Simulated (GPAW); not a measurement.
# Optical response of AgBr, part 2 of 2

Wanted: where AgBr starts to absorb, how strongly, and its refractive index. The cell comes from an older database entry, whose edges can differ from later determinations, mostly by under a per cent.

GPAW 26.7.0; DFT, LDA, plane-wave PAW (GPAW data sets), scalar-relativistic, RPA, optical limit.

So far. Step 2 (Ground state): There is a gap, 0.44 eV on this mesh (points off the mesh can give less), so no carriers' term is needed.

The database entry behind the starting cell differs from later determinations by our own check (about 0.6 % short of the room-temperature cell), so it need not match the best structure at ambient conditions.

## 4. Dielectric function, RPA

Local fields let the induced charge screen the field inside the cell, which as a rule lowers ε, most along directions where the density is uneven.

This step: DFT, LDA, plane-wave PAW (GPAW data sets), scalar-relativistic, RPA, optical limit (GPAW 26.7.0).

Input file df.py:

```python
from gpaw.response.df import DielectricFunction

df = DielectricFunction('full.gpw', frequencies={'type': 'nonlinear', 'domega0': 0.03, 'omega2': 8},
                        ecut=50,
                        eta=0.2,
                        nbands=37,
                        txt='df.txt')
for direction in ['x']:
    df.get_dielectric_function(xc='RPA', direction=direction, filename=f'df_{direction}.csv')
```

Run with:

```
$ OMP_NUM_THREADS=1 python df.py
```

Numbers of over 12 decimals in the logs are rounded to 6 here.

What it wrote:

```text
Using integrator: PointIntegrator
NonLinearFrequencyDescriptor(from 0.000 to 92.916 eV, 534 points)
Nonperiodic BCs:  [False False False]
Using integrator: PointIntegrator
NonLinearFrequencyDescriptor(from 0.000 to 92.916 eV, 534 points)
Nonperiodic BCs:  [False False False]

Calculating chi0 body with:
    Ground state adapter containing:
    Number of spins: 1
    Number of kpoints: 1728
    Number of irreducible kpoints: 72
    Number of completely occupied states: 12
    Number of partially occupied states: 12

    Linear response parametrization:
    q_c: [0.0, 0.0, 0.0]
    Number of frequency points: 534
    Planewave cutoff: 50.0
    Number of bands: 37
    Number of planewaves: 27
    Broadening (eta): 0.2

Integrating chi0 body.

Symmetries of q_c:
    Direct symmetries (Uq -> q): 48
    Indirect symmetries (TUq -> q): 0
In total 48 allowed symmetries.

72 groups of equivalent kpoints. 95.833333% reduction.

Integral kind: spectral function

Calculating chi0 optical extensions with:
    Ground state adapter containing:
    Number of spins: 1
    Number of kpoints: 1728
    Number of irreducible kpoints: 72
    Number of completely occupied states: 12
    Number of partially occupied states: 12

    Linear response parametrization:
    Number of frequency points: 534
    Planewave cutoff: 50.0
    Number of bands: 37
    Number of planewaves: 27
    Broadening (eta): 0.2
Integrating chi0 head and wings.

Symmetries of q_c:
    Direct symmetries (Uq -> q): 48
    Indirect symmetries (TUq -> q): 0
In total 48 allowed symmetries.

72 groups of equivalent kpoints. 95.833333% reduction.

Integral kind: spectral function wings
```

The job ended after 9.3 s (1 thread of Arm Neoverse V1, shared host; peak memory 0.24 GiB).

Read-outs, printed or worked out from the files:

| Item | Value |
| --- | --- |
| electronic dielectric constant ε∞, mean over x, y and z (by symmetry where fewer were run) | 6.276 |
| main peak of Im epsilon, first axis | 4.304 eV |

Values under the direct gap are tails of Lorentzian lines. Im ε, E ∥ x against photon energy; read off at these points:

```csv
photon energy (eV),"Im ε, E ∥ x"
0.0,0
1.0,0.118
2.0,0.501
3.0,3.37
4.0,9.28
4.3,10.4
5.0,5.90
6.0,4.47
7.0,3.51
8.0,3.97
9.0,2.89
10.0,2.81
11.0,2.17
12.0,1.88
13.0,1.17
14.0,0.870
15.0,0.835
16.0,0.832
17.0,0.656
18.0,0.667
19.0,0.670
20.0,0.745
21.0,0.657
22.0,0.456
23.0,0.421
24.0,0.423
25.0,0.444
26.0,0.342
27.0,0.421
28.0,0.409
29.0,0.397
```

Table of Re ε, E ∥ x by photon energy:

photon energy (eV), Re ε, E ∥ x and a bar from the least value:
```
        0       6.28 #####################
        1       6.54 ######################
        2       7.73 ##########################
        3       9.08 ##############################
        4       7.38 #########################
        5       0.09 #
        6       0.50 ###
        7       0.99 ####
        8       0.56 ###
        9       0.51 ###
       10       0.20 ##
       11      -0.11 #
       12      -0.26 
       13      -0.33 
       14       0.03 #
       15       0.24 ##
       16       0.24 ##
       17       0.42 ##
       18       0.41 ##
       19       0.58 ###
       20       0.49 ###
       21       0.40 ##
       22       0.41 ##
       23       0.56 ###
       24       0.59 ###
       25       0.58 ###
       26       0.63 ###
       27       0.68 ###
       28       0.64 ###
       29       0.61 ###
```

The reflectivity at normal incidence, E ∥ x has structure finer than the step of the table below, so its rows give means over 1 eV, whole bins alone (the curve runs from 0 to 29.9 eV). Peaks (eV: height): 4.6: 38.5, 8.1: 25.6, 12.6: 27.1.

The reflectivity at normal incidence, E ∥ x by photon energy; means over each step:

photon energy (eV), reflectivity at normal incidence, E ∥ x (%) and a bar:
```
        1       19.3 ################
        2       22.4 ###################
        3       27.1 #######################
        4       34.6 ##############################
        5       33.3 #############################
        6       24.1 ####################
        7       19.9 ################
        8       23.9 ####################
        9       20.9 #################
       10       22.0 ##################
       11       23.0 ###################
       12       23.8 ####################
       13       24.2 ####################
       14       16.7 #############
       15       11.1 ########
       16       10.3 #######
       17        6.9 ####
       18        6.3 ####
       19        4.6 ##
       20        6.1 ####
       21        7.0 ####
       22        5.8 ###
       23        3.6 #
       24        3.2 #
       25        3.3 #
       26        2.5 
       27        2.3 
       28        2.5 
       29        2.8
```

Table of refractive index n and extinction k by photon energy:

```csv
photon energy (eV),n,k
0,2.51,0
1,2.56,0.0230
2,2.78,0.0901
3,3.06,0.549
4,3.10,1.50
5,1.73,1.70
6,1.58,1.41
7,1.52,1.15
8,1.51,1.31
9,1.31,1.10
10,1.23,1.14
11,1.02,1.07
12,0.904,1.04
13,0.668,0.880
14,0.670,0.649
15,0.745,0.560
16,0.744,0.559
17,0.773,0.424
18,0.771,0.433
19,0.857,0.391
20,0.833,0.447
21,0.764,0.430
22,0.714,0.319
23,0.794,0.265
24,0.810,0.261
25,0.809,0.274
26,0.821,0.209
27,0.859,0.245
28,0.837,0.244
29,0.818,0.243
```

Values under the direct gap are tails of Lorentzian lines. Im ε, E ∥ x against photon energy; read off at these points:

```
photon energy (eV)  without local fields  with local fields
               0.0                     0                  0
               1.0                 0.122              0.118
               2.0                 0.509              0.501
               3.0                  3.35               3.37
               4.0                  9.75               9.28
               4.3                  11.0               10.4
               5.0                  6.13               5.90
               6.0                  4.99               4.47
               7.0                  4.12               3.51
               8.0                  4.85               3.97
               9.0                  3.88               2.89
              10.0                  3.59               2.81
              11.0                  2.75               2.17
              12.0                  1.99               1.88
              13.0                  1.08               1.17
              14.0                 0.940              0.870
              15.0                 0.966              0.835
              16.0                 0.956              0.832
              17.0                 0.856              0.656
              18.0                 0.864              0.667
              19.0                 0.807              0.670
              20.0                 0.626              0.745
              21.0                 0.520              0.657
              22.0                 0.402              0.456
              23.0                 0.387              0.421
              24.0                 0.372              0.423
              25.0                 0.388              0.444
              26.0                 0.302              0.342
              27.0                 0.340              0.421
              28.0                 0.284              0.409
              29.0                 0.276              0.397
```

Optical constants at common wavelengths, from n + ik = √ε:

| wavelength (nm) | n | k | R (%) | 1/α |
| --- | --- | --- | --- | --- |
| 1550 | 2.54 | 0.017 | 18.9 | 7.1 µm |
| 1064 | 2.58 | 0.028 | 19.5 | 3.0 µm |
| 800 | 2.65 | 0.045 | 20.4 | 1.4 µm |
| 450 | 2.99 | 0.391 | 25.6 | 92 nm |
| 405 | 3.05 | 0.588 | 27.2 | 55 nm |
| 308 | 3.08 | 1.529 | 35.1 | 16 nm |
| 193 | 1.47 | 1.067 | 18.8 | 14 nm |

Below the direct gap, k and the depth come from the tails of the Lorentzian lines, not from transitions.

Rows near the edge hang on the gap, which this functional as a rule makes too small, and phonon-assisted absorption is left out.

## 5. Summary of results

```
electronic dielectric constant ε∞, mean over x, y and z (by symmetry where fewer were run) (RPA) : 6.28
main peak of Im epsilon, first axis                                                              : 4.30 eV
```

**Reading.** At this level (LDA, RPA) AgBr has ε∞ = 6.28 and n = 2.54 at 1550 nm, and Im ε peaks at 4.3 eV. On the mesh the gap is 0.36 eV and the least direct gap 2.32 eV, so on this mesh the band edges lie at different points. Local fields change the static value along x from 6.70 to 6.28 (-6 %). Distinct maxima of Im ε, read by a parabola through the highest points, lie at 4.30 eV (10), 6.81 eV (3.8) and 7.97 eV (4.0). Excitons and phonon-assisted transitions are missing; LDA gaps are as a rule too small, which pulls the onset down and ε∞ up. The sum runs over mesh points, so small or evenly spaced maxima can still be ripples of the mesh. In this version of GPAW the matrix elements of the optical limit are incomplete, which can lower ε − 1 by up to a tenth where first-row anions or d states rule, and shift it by more in d metals.

[Machine, clock and banner lines and Python warnings are left out of the logs.]

[Logs are printed without paths, hosts, clocks, repeated set-up lines and the standing remarks that a program may print on its own settings, such as how far it seeks lower states.]

[Hosts, paths, dates, database ids (printed as entryN), source tags and the programs' standing remarks are cut or masked in the printed files.]
